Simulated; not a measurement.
# Angle-resolved view of the (100) face of CsCl-type VRu (slab V3Ru4), part 2 of 2

Wanted: the bands by layer, the work function or ionisation potential, and valence spectra of the (100) face of CsCl-type VRu (slab V3Ru4).

DFT, PBEsol, plane-wave PAW, default files, scalar-relativistic (the session's first sound run).

So far, work function, upper face (eV): step 3 (relaxing the atoms) 4.28.

**4. Layer-resolved bands, DOS and potential (continued)**

This run's widths, added to any smearing of the DOS itself: Gaussian 0.2 eV, Lorentzian 0.2 eV plus 0.05 an eV of depth. Intensity against binding energy, zero at the Fermi level; values in % of the maximum within 13 eV:

| binding energy (eV) | 21.2 eV | 150 eV | 900 eV | 1486.7 eV | 5414.7 eV |
| --- | --- | --- | --- | --- | --- |
| -1.0 | 2.11 | 2.40 | 2.03 | 2.02 | 2.10 |
| -0.5 | 3.78 | 4.94 | 3.51 | 3.46 | 3.59 |
| 0.0 | 21.0 | 38.6 | 17.1 | 16.2 | 16.9 |
| 0.5 | 29.3 | 37.4 | 27.5 | 27.2 | 29.1 |
| 1.0 | 45.4 | 43.9 | 45.4 | 45.5 | 46.5 |
| 1.5 | 94.1 | 81.7 | 95.5 | 95.9 | 97.6 |
| 2.0 | 82.7 | 81.4 | 81.9 | 81.7 | 82.3 |
| 2.5 | 86.1 | 88.3 | 85.0 | 84.9 | 86.5 |
| 3.0 | 96.6 | 99.3 | 94.8 | 94.3 | 93.5 |
| 3.5 | 97.2 | 94.7 | 96.8 | 96.6 | 96.0 |
| 4.0 | 91.7 | 88.6 | 92.2 | 92.5 | 94.8 |
| 4.5 | 72.7 | 69.3 | 74.2 | 74.8 | 80.4 |
| 5.0 | 58.0 | 56.9 | 59.8 | 60.8 | 69.5 |
| 5.5 | 32.0 | 32.1 | 33.5 | 34.4 | 42.9 |
| 6.0 | 11.2 | 11.6 | 12.3 | 13.0 | 19.9 |
| 6.5 | 4.97 | 5.42 | 5.88 | 6.40 | 11.9 |
| 7.0 | 2.89 | 3.19 | 3.46 | 3.79 | 7.31 |
| 7.5 | 1.94 | 2.13 | 2.30 | 2.51 | 4.75 |
| 8.0 | 1.41 | 1.46 | 1.55 | 1.63 | 2.49 |
| 8.5 | 1.09 | 1.10 | 1.15 | 1.18 | 1.57 |
| 9.0 | 0.868 | 0.873 | 0.905 | 0.927 | 1.16 |
| 9.5 | 0.713 | 0.714 | 0.738 | 0.753 | 0.913 |

Maxima picked by a test of local sharpness, so broad peaks and shoulders can be missing; peaks within 0.45 eV of a curve's cut are left out. Valence peaks, by row:

| photon energy (eV) | binding energy (eV) | height (% of the maximum within 13 eV) | main shell | its share (%) |
| --- | --- | --- | --- | --- |
| 21.2 | 3.65 | 100 | Ru 4d | 84.37 |
| 21.2 | 2.9 | 97.38 | Ru 4d | 82.45 |
| 21.2 | 1.6 | 96.91 | Ru 4d | 87.34 |
| 150 | 3.65 | 96.07 | V 3d | 60.21 |
| 150 | 2.95 | 100 | V 3d | 63.33 |
| 150 | 1.65 | 84.46 | V 3d | 53.42 |
| 150 | 0.15 | 47.82 | V 3d | 83.39 |
| 900 | 3.7 | 100 | Ru 4d | 93.1 |
| 900 | 2.9 | 95.68 | Ru 4d | 92.19 |
| 900 | 1.6 | 98.22 | Ru 4d | 93.95 |
| 1487 | 3.7 | 100 | Ru 4d | 94.73 |
| 1487 | 2.9 | 95.24 | Ru 4d | 94.11 |
| 1487 | 1.6 | 98.49 | Ru 4d | 95.01 |
| 5415 | 3.7 | 100 | Ru 4d | 90.9 |
| 5415 | 2.9 | 94.73 | Ru 4d | 90.67 |
| 5415 | 1.6 | 99.87 | Ru 4d | 89.58 |

The planar mean, electrostatic potential oscillates, so the rows of the table below give means over windows of 1 Å about each position, cut where the curve ends. Its maxima inside the range that stand out by 2 % of the span (Å: eV): 9.2: -7.54, 10.9: -8.56, 12.1: -8.56, 13.8: -7.54. Its minima: 7.3: -20.4, 10.0: -20.0, 11.5: -9.67, 12.9: -20.0, 15.6: -20.4.

From the Fermi level. Table of planar mean, electrostatic potential by z; means over each step:

| z (Å) | planar mean, electrostatic potential (eV) |
| --- | --- |
| 0 | 4.26 |
| 1 | 4.26 |
| 2 | 4.26 |
| 3 | 4.26 |
| 4 | 4.24 |
| 5 | 4.02 |
| 6 | 1.53 |
| 7 | -14.9 |
| 8 | -13.5 |
| 9 | -9.01 |
| 10 | -17.1 |
| 11 | -9.46 |
| 12 | -9.55 |
| 13 | -17.1 |
| 14 | -8.92 |
| 15 | -13.8 |
| 16 | -14.5 |
| 17 | 1.77 |
| 18 | 4.04 |
| 19 | 4.24 |
| 20 | 4.26 |
| 21 | 4.26 |
| 22 | 4.26 |

Shapes are the site's partial DOS without matrix elements, which overweights lines from ligand s bands. Intensity against emission energy less the core level's binding energy, zero at the Fermi level; read off at these points; values in % of the unpolarised maximum:

| emission energy less the core level's binding energy (eV) | Ru L-beta2 | V L-alpha |
| --- | --- | --- |
| -9.53 | 5.83 | 0.800 |
| -9.22 | 6.49 | 0.897 |
| -8.93 | 7.27 | 1.02 |
| -8.62 | 8.20 | 1.16 |
| -8.32 | 9.33 | 1.34 |
| -8.03 | 10.7 | 1.58 |
| -7.72 | 12.5 | 1.90 |
| -7.42 | 14.7 | 2.35 |
| -7.12 | 17.5 | 3.03 |
| -6.83 | 21.1 | 4.11 |
| -6.62 | 24.1 | 5.27 |
| -6.33 | 29.6 | 8.29 |
| -6.03 | 36.5 | 14.1 |
| -5.72 | 44.6 | 24.0 |
| -5.42 | 53.7 | 37.1 |
| -5.12 | 63.2 | 50.0 |
| -4.83 | 72.4 | 60.5 |
| -4.53 | 80.9 | 69.9 |
| -4.22 | 88.2 | 79.7 |
| -3.92 | 93.9 | 88.4 |
| -3.62 | 97.7 | 94.3 |
| -3.33 | 99.6 | 98.1 |
| -3.12 | 100.0 | 99.6 |
| -3.02 | 99.9 | 100.0 |
| -2.73 | 98.8 | 98.7 |
| -2.42 | 96.5 | 94.5 |
| -2.12 | 93.0 | 88.0 |
| -1.82 | 88.1 | 79.7 |
| -1.52 | 81.3 | 69.9 |
| -1.32 | 75.7 | 62.4 |
| -1.02 | 66.2 | 52.1 |
| -0.72 | 56.3 | 47.8 |
| -0.42 | 46.8 | 48.7 |
| -0.12 | 38.4 | 45.0 |
| -0.03 | 35.8 | 41.3 |
| 0.17 | 31.2 | 30.8 |
| 0.47 | 25.2 | 15.1 |
| 0.78 | 20.5 | 6.58 |
| 1.07 | 16.9 | 3.53 |
| 1.38 | 14.1 | 2.43 |

Window up to 0.4 eV. Shell moments, by row:

| element | shell | occupied states an atom | centre of occupied part (eV) | rms width of occupied part (eV) | centre up to the window's top (eV) | rms width up to the window's top (eV) |
| --- | --- | --- | --- | --- | --- | --- |
| Ru | 5s | 0.8024 | -3.995 | 1.909 | -3.752 | 2.098 |
| Ru | 5p* | 0.1423 | -2.537 | 1.538 | -2.235 | 1.688 |
| Ru | 4d | 7.296 | -3.054 | 1.349 | -2.861 | 1.521 |
| V | 4s | 0.7131 | -4.2 | 1.905 | -4.069 | 2.021 |
| V | 4p* | 0.1722 | -2.752 | 1.547 | -2.5 | 1.696 |
| V | 3d | 3.815 | -2.862 | 1.483 | -2.249 | 1.812 |

The spectra weight each projected shell by its atomic cross section (Dirac–Hartree–Slater) and angular factor, for linear light with the analyser at 54.7° from the polarisation. Broadening, on top of any smearing of the DOS itself: a Gaussian of 0.2 eV and a Lorentzian of 0.2 eV plus 0.05 times the binding energy (full widths), Fermi edge at 300 K. Each atom is damped by exp[−depth/(λ cos θ)], θ = 30° from the normal, λ from the universal curve. Curves are cut 10 eV under the photon energy, above any shell that the free atom's threshold puts out of reach, or at the lower edge of the window: 9.6 eV at 21.2 eV, 9.6 eV at 150 eV, 9.6 eV at 900 eV, 9.6 eV at 1486.7 eV and 9.6 eV at 5414.7 eV. A star in tables and legends marks shells that hold the states left over by the projection (1.6 % of the filled ones), a stand-in for orbitals that the files don't project on. Dipole terms alone, which is rough above 3 keV; no background, satellites or final-state effects.

Share of each shell in the spectrum's area (%), by photon energy:

| shell | 21.2 eV | 150 eV | 900 eV | 1486.7 eV | 5414.7 eV |
| --- | --- | --- | --- | --- | --- |
| Ru 5s | 0.0 | 0.8 | 1.2 | 1.9 | 9.9 |
| Ru 4d | 83.0 | 36.7 | 91.4 | 92.6 | 83.7 |
| V 4s | 0.1 | 0.7 | 0.9 | 1.3 | 4.7 |
| V 3d | 16.8 | 61.7 | 6.3 | 3.9 | 1.2 |

Cross sections used, in Mb an electron:

| shell | 21.2 eV | 150 eV | 900 eV | 1486.7 eV | 5414.7 eV |
| --- | --- | --- | --- | --- | --- |
| Ru 5s | 0.017 | 0.0090 | 5.9e-4 | 2.4e-4 | 2.0e-5 |
| Ru 4d | 3.8 | 0.047 | 0.0049 | 0.0013 | 1.9e-5 |
| V 4s | 0.075 | 0.013 | 6.7e-4 | 2.5e-4 | 1.5e-5 |
| V 3d | 2.0 | 0.22 | 8.7e-4 | 1.4e-4 | 7.1e-7 |

Regions along c: top from 13.8 to 19.7 Å, middle from 9.5 to 13.5 Å.

The largest force component on a free atom is 0.111 eV/Å, so the geometry isn't quite at rest for these settings. The starting moments died away, so the state found is non-magnetic. At the Fermi level the DOS is 7.77 states/eV a cell, and on the broadened curves V 3d holds 62 % of the total there.

**5. Core levels by total-energy differences**

System of this step: V3Ru4. The cell holds 28 atoms: 16 Ru and 12 V. Its edges and angles: a = 5.980 Å, b = 5.980 Å, c = 22.970 Å, α = 90.0°, β = 90.0°, γ = 90.0°. It derives from VRu. How the cell was made: not stoichiometric; both faces alike. Regions: L1, 4 atoms (4 Ru); L2, 4 atoms (4 V); L3, 4 atoms (4 Ru); mid, 4 atoms (4 V); rest, 12 atoms (8 Ru and 4 V). Vacuum lies along c.

Core levels are what XPS measures. Each chosen atom gets a core hole in a self-consistent pass of its own, in a cell repeated 2×2×1 to part the hole from its images.

Input file input.yaml:

```yaml
crystal:
  lattice:
    - [5.98, 0.0, 0.0]
    - [0.0, 5.98, 0.0]
    - [0.0, 0.0, 22.97]
  atoms:
    - { symbol: Ru, position: [0.5, 0.5, 0.6850779856], spin: 1.0 }
    - { symbol: Ru, position: [0.5, 1.0, 0.6850779856], spin: 1.0 }
    - { symbol: Ru, position: [1.0, 0.5, 0.6850779856], spin: 1.0 }
    - { symbol: Ru, position: [1.0, 1.0, 0.6850779856], spin: 1.0 }
    - { symbol: V, position: [0.25, 0.25, 0.6336016825], spin: 2.0 }
    - { symbol: V, position: [0.25, 0.75, 0.6336016825], spin: 2.0 }
    - { symbol: V, position: [0.75, 0.25, 0.6336016825], spin: 2.0 }
    - { symbol: V, position: [0.75, 0.75, 0.6336016825], spin: 2.0 }
[... 16 atom lines left out ...]
    - { symbol: Ru, position: [0.5, 0.5, 0.3149220144], spin: 1.0 }
    - { symbol: Ru, position: [0.5, 1.0, 0.3149220144], spin: 1.0 }
    - { symbol: Ru, position: [1.0, 0.5, 0.3149220144], spin: 1.0 }
    - { symbol: Ru, position: [1.0, 1.0, 0.3149220144], spin: 1.0 }
magnetization:
  spin_polarized: true
kpoints:
  mp_grid: { grid: [6, 6, 1] }
scf:
  occupations: { method: fermi_dirac, width: 0.05 }
  n_extra_bands: 8
hamiltonian:
  xc: pbesol
  pseudopotentials: { kind: paw }
output:
  forces: true
  write_potential: true
  volumetric_format: []
  core_levels: { shells: { V: "2p", Ru: "3d" }, counted_from: fermi_level }
```

The run is started by

```bash
$ dft run input.yaml --threads 4 --pin off --max-ram 14336MiB --backend cpu --events-out ev --progress --plain --runs-dir out
```

It took 0.12 s on 4 threads of Arm Neoverse V1, shared host; peak memory 0.089 GiB.

The run ended with an error.

The program's message: “Error: inconsistent input (scf.n_extra_bands): n_bands = 214 cannot host the net starting moment |Σ_I m_I| = 40.0000 μB: with N_el = 412 the majority spin channel must hold (N_el + |M|)/2 = 226.0000 e …”

**6. With LDA**

This step: DFT, LDA, plane-wave PAW, default files, scalar-relativistic.

System of this step: V3Ru4. The cell holds 7 atoms: 4 Ru and 3 V. Cell: a = 2.990 Å, b = 2.990 Å, c = 22.970 Å, α = 90.0°, β = 90.0°, γ = 90.0°. It derives from VRu. How the cell was made: not stoichiometric; both faces alike. Regions: L1, 1 atom (1 Ru); L2, 1 atom (1 V); L3, 1 atom (1 Ru); mid, 1 atom (1 V); rest, 3 atoms (2 Ru and 1 V). Vacuum lies along c.

The run is repeated with LDA on the same cell, to see how much the levels hang on the functional.

Input file input.yaml:

```yaml
crystal:
  lattice:
    - [2.99, 0.0, 0.0]
    - [0.0, 2.99, 0.0]
    - [0.0, 0.0, 22.97]
  atoms:
    - { symbol: Ru, position: [1.0, 1.0, 0.6850779856], spin: 1.0 }
    - { symbol: V, position: [0.5, 0.5, 0.6336016825], spin: 2.0 }
    - { symbol: Ru, position: [1.0, 1.0, 0.565084893], spin: 1.0 }
    - { symbol: V, position: [0.5, 0.5, 0.5], spin: 2.0 }
    - { symbol: Ru, position: [1.0, 1.0, 0.434915107], spin: 1.0 }
    - { symbol: V, position: [0.5, 0.5, 0.3663983175], spin: 2.0 }
    - { symbol: Ru, position: [1.0, 1.0, 0.3149220144], spin: 1.0 }
magnetization:
  spin_polarized: true
kpoints:
  mp_grid: { grid: [12, 12, 1] }
scf:
  occupations: { method: fermi_dirac, width: 0.05 }
  n_extra_bands: 8
hamiltonian:
  xc: lda
  pseudopotentials: { kind: paw }
output:
  forces: true
  write_potential: true
  volumetric_format: []
  eigenstates:
    kpoints:
      - [0.5, 0.5, 0.0]
      - [0.475, 0.475, 0.0]
      - [0.45, 0.45, 0.0]
      - [0.425, 0.425, 0.0]
      - [0.4, 0.4, 0.0]
      - [0.375, 0.375, 0.0]
      # [... 40 more points ...]
      - [0.5, 0.42857143, 0.0]
      - [0.5, 0.46428571, 0.0]
    e_range: [-8.0, 4.0]
    unfold:
      supercell_matrix: [[1, 0, 0], [0, 1, 0], [0, 0, 1]]
      layers:
        axis: 3
        edges: [0.140782, 0.400657, 0.414264, 0.585736, 0.599342, 0.859218]
```

The job ended after 38 s (4 threads; peak memory 0.94 GiB; 2.5 min of CPU time).

This step gave:

| Quantity | Value |
| --- | --- |
| free energy | -31612.9350 eV |
| energy at zero smearing | -31612.9024 eV |
| smearing term TS | 0.06528 eV |
| Fermi energy | 7.181 eV |
| work function, upper face | 4.520 eV |
| work function, lower face | 4.520 eV |

A(k,E), total, spin up over k along the path and E. Zero: Fermi level.

Values in eV⁻¹, 12 rows by 16 columns, each cell a mean:
```
7.5 7.1 6.9 6.4 5.8 5.5 4.1 5.0 5.4 5.1 4.7 5.0 6.9 7.5 8.1 7.8
4.5 3.0 2.1 3.1 4.5 4.5 3.8 4.2 5.0 4.1 3.8 4.0 4.2 4.8 3.7 4.4
2.6 3.4 1.7 0.9 1.4 2.7 5.4 4.2 2.2 2.3 3.4 3.1 2.7 2.3 2.6 2.6
2.0 2.5 4.0 4.6 5.6 7.0 6.3 6.6 5.4 4.5 3.7 3.5 4.0 3.3 3.4 2.1
2.9 5.1 5.3 4.1 4.0 4.8 6.2 5.6 5.5 6.3 5.0 4.1 2.6 3.4 3.7 2.8
5.3 4.8 6.7 6.8 5.2 2.7 1.0 1.7 4.5 4.5 4.2 4.6 4.6 5.1 5.2 5.3
5.0 5.3 6.0 7.1 4.8 2.9 2.6 2.7 2.1 2.9 4.4 5.1 7.3 7.0 5.5 5.0
4.6 4.6 4.6 4.2 4.8 3.7 3.1 3.4 4.0 4.5 3.9 3.6 3.4 4.2 4.4 4.6
2.7 2.6 2.0 1.9 2.8 4.4 4.4 4.5 4.3 3.4 3.6 3.7 3.4 2.6 2.7 2.7
0.7 0.4 0.4 1.0 1.4 1.3 1.8 1.5 1.5 2.0 1.6 1.4 0.8 0.3 0.4 0.7
0.2 0.1 0.1 0.2 1.0 1.1 1.3 1.2 1.1 0.5 0.2 0.2 0.2 0.1 0.1 0.2
0.1 0.1 0.1 0.1 0.2 1.0 1.1 1.2 0.5 0.1 0.1 0.1 0.1 0.1 0.1 0.1
```
Columns: k along the path (Å⁻¹) from 0 to 3.59; rows upwards: E (eV) from -7.7 to 0.981.

Peaks of A(k,E) at the labelled points: for each region the eleven nearest the zero at most, each over 6 % of that point's highest, and the highest may be left out; weight and spread sum the levels within three half widths or 0.3 eV, so near peaks share levels. Peaks of the spectral function, the first 40 of 89 rows:

| point | weight on | E (eV) | A (1/eV) | weight near the peak | rms spread of levels (eV) |
| --- | --- | --- | --- | --- | --- |
| M | total | -5.18 | 6.282 | 6 | 0.281 |
| M | total | -4.82 | 6.436 | 4 | 0.178 |
| M | total | -4.18 | 17.76 | 12 | 0.165 |
| M | total | -3.74 | 10.74 | 10 | 0.202 |
| M | total | -2.82 | 21.98 | 10 | 0.014 |
| M | total | -1.88 | 9.589 | 4 | 0 |
| M | total | -0.86 | 9.632 | 4 | 0 |
| M | total | -0.12 | 10.91 | 6 | 0.201 |
| M | total | 0.48 | 16.28 | 14 | 0.219 |
| M | total | 0.8 | 16.46 | 16 | 0.244 |
| M | top | -5.18 | 1.207 | 0.816 | 0.232 |
| M | top | -4.82 | 1.039 | 0.69 | 0.173 |
| M | top | -4.16 | 3.865 | 2.789 | 0.197 |
| M | top | -3.72 | 3.868 | 2.22 | 0.152 |
| M | top | -2.82 | 9.418 | 4.348 | 0.012 |
| M | top | -1.88 | 1.85 | 0.688 | 0 |
| M | top | -0.86 | 2.729 | 1.121 | 0 |
| M | top | -0.12 | 4.403 | 1.893 | 0.045 |
| M | top | 0.8 | 6.238 | 5.403 | 0.202 |
| M | top | 1.06 | 6.047 | 5.2 | 0.176 |
| M | middle | -5.5 | 4.051 | 2.625 | 0.162 |
| M | middle | -5.18 | 3.457 | 3.929 | 0.294 |
| M | middle | -4.82 | 3.827 | 2.338 | 0.176 |
| M | middle | -4.18 | 8.161 | 5.237 | 0.114 |
| M | middle | -4.08 | 8.1 | 5.237 | 0.114 |
| M | middle | -2.8 | 2.921 | 1.198 | 0.012 |
| M | middle | -1.88 | 5.342 | 2.382 | 0 |
| M | middle | -0.86 | 3.698 | 1.554 | 0 |
| M | middle | 0.36 | 10.74 | 6.34 | 0.092 |
| Γ | total | -7.62 | 4.507 | 2 | 0 |
| Γ | total | -6.62 | 4.773 | 2 | 0 |
| Γ | total | -5.5 | 9.837 | 8 | 0.184 |
| Γ | total | -4.44 | 8.615 | 4 | 0.066 |
| Γ | total | -3.82 | 9.459 | 4 | 0.015 |
| Γ | total | -2.22 | 21.08 | 12 | 0.104 |
| Γ | total | -1.32 | 23.06 | 10 | 0.013 |
| Γ | total | -0.62 | 15.28 | 8 | 0.094 |
| Γ | total | -0.04 | 10.85 | 6 | 0.173 |
| Γ | total | 0.32 | 7.341 | 10 | 0.33 |
| Γ | total | 0.7 | 9.761 | 6 | 0.175 |

The planar mean, electrostatic potential oscillates, so the rows of the table below give means over windows of 1 Å about each position, cut where the curve ends. Its maxima inside the range that stand out by 2 % of the span (Å: eV): 9.2: -7.40, 10.9: -8.41, 12.1: -8.41, 13.8: -7.40. Its minima: 7.3: -20.3, 10.0: -19.9, 11.5: -9.55, 12.9: -19.9, 15.6: -20.3.

From the Fermi level. Planar mean, electrostatic potential against z; means over each step:

| z (Å) | planar mean, electrostatic potential (eV) |
| --- | --- |
| 0 | 4.52 |
| 1 | 4.52 |
| 2 | 4.52 |
| 3 | 4.52 |
| 4 | 4.50 |
| 5 | 4.28 |
| 6 | 1.74 |
| 7 | -14.8 |
| 8 | -13.4 |
| 9 | -8.87 |
| 10 | -16.9 |
| 11 | -9.32 |
| 12 | -9.41 |
| 13 | -17.0 |
| 14 | -8.78 |
| 15 | -13.7 |
| 16 | -14.4 |
| 17 | 1.99 |
| 18 | 4.29 |
| 19 | 4.50 |
| 20 | 4.52 |
| 21 | 4.52 |
| 22 | 4.52 |

Side by side:

| quantity | this run | base run | difference |
| --- | --- | --- | --- |
| work function, upper face (eV) | 4.5204 | 4.2646 | 0.256 |
| work function, lower face (eV) | 4.5204 | 4.2646 | 0.256 |

One result that differs is the work function, upper face, 4.52 eV against 4.26 eV.

The starting moments have collapsed: the run ends non-magnetic.

**7. Outcome**

* work function: 4.26 eV
* Ru 4d centre of the filled part above −10 eV, from the plotted curve, layer 3: -3.37 eV
* Ru 4d centre of the filled part above −10 eV, from the plotted curve, layer 1: -2.73 eV
* V 3d centre of the filled part above −10 eV, from the plotted curve, middle: -2.68 eV

What this shows: The Fermi level of the (100) face of CsCl-type VRu (slab V3Ru4) lies 4.26 eV below the vacuum. Only the strongest levels a point were stored, too few to count surface states. At 21.2 eV the valence spectrum has its highest listed peaks within 9.15 eV at 1.6 eV (Ru 4d), 2.9 eV (Ru 4d) and 3.6 eV (Ru 4d). At 1486.7 eV the valence spectrum has its highest listed peaks within 9.15 eV at 1.6 eV (Ru 4d), 2.9 eV (Ru 4d) and 3.7 eV (Ru 4d). The shell named is the one with most of the intensity, cross sections included, not always the one with most states there. With LDA, the work function moves from 4.26 to 4.52 eV. Small or evenly spaced maxima in the DOS and spectra can be ripples of the k-mesh or the slab's few quantum-well levels. The slab's own atoms span 8.5 Å, so bulk bands appear as a few quantum-well levels, and states of the two faces can mix.

[Logs are printed without paths, hosts, clocks, repeated set-up lines and the standing remarks that a program may print on its own settings, such as how far it seeks lower states.]

[Hosts, paths, dates, database ids (printed as entryN), source tags and the programs' standing remarks are cut or masked in the printed files.]

[Maps of the electrostatic potential energy from the program leave out the sawtooth potential of an applied field or a dipole correction, so their vacuum need not be flat; work functions include it.]
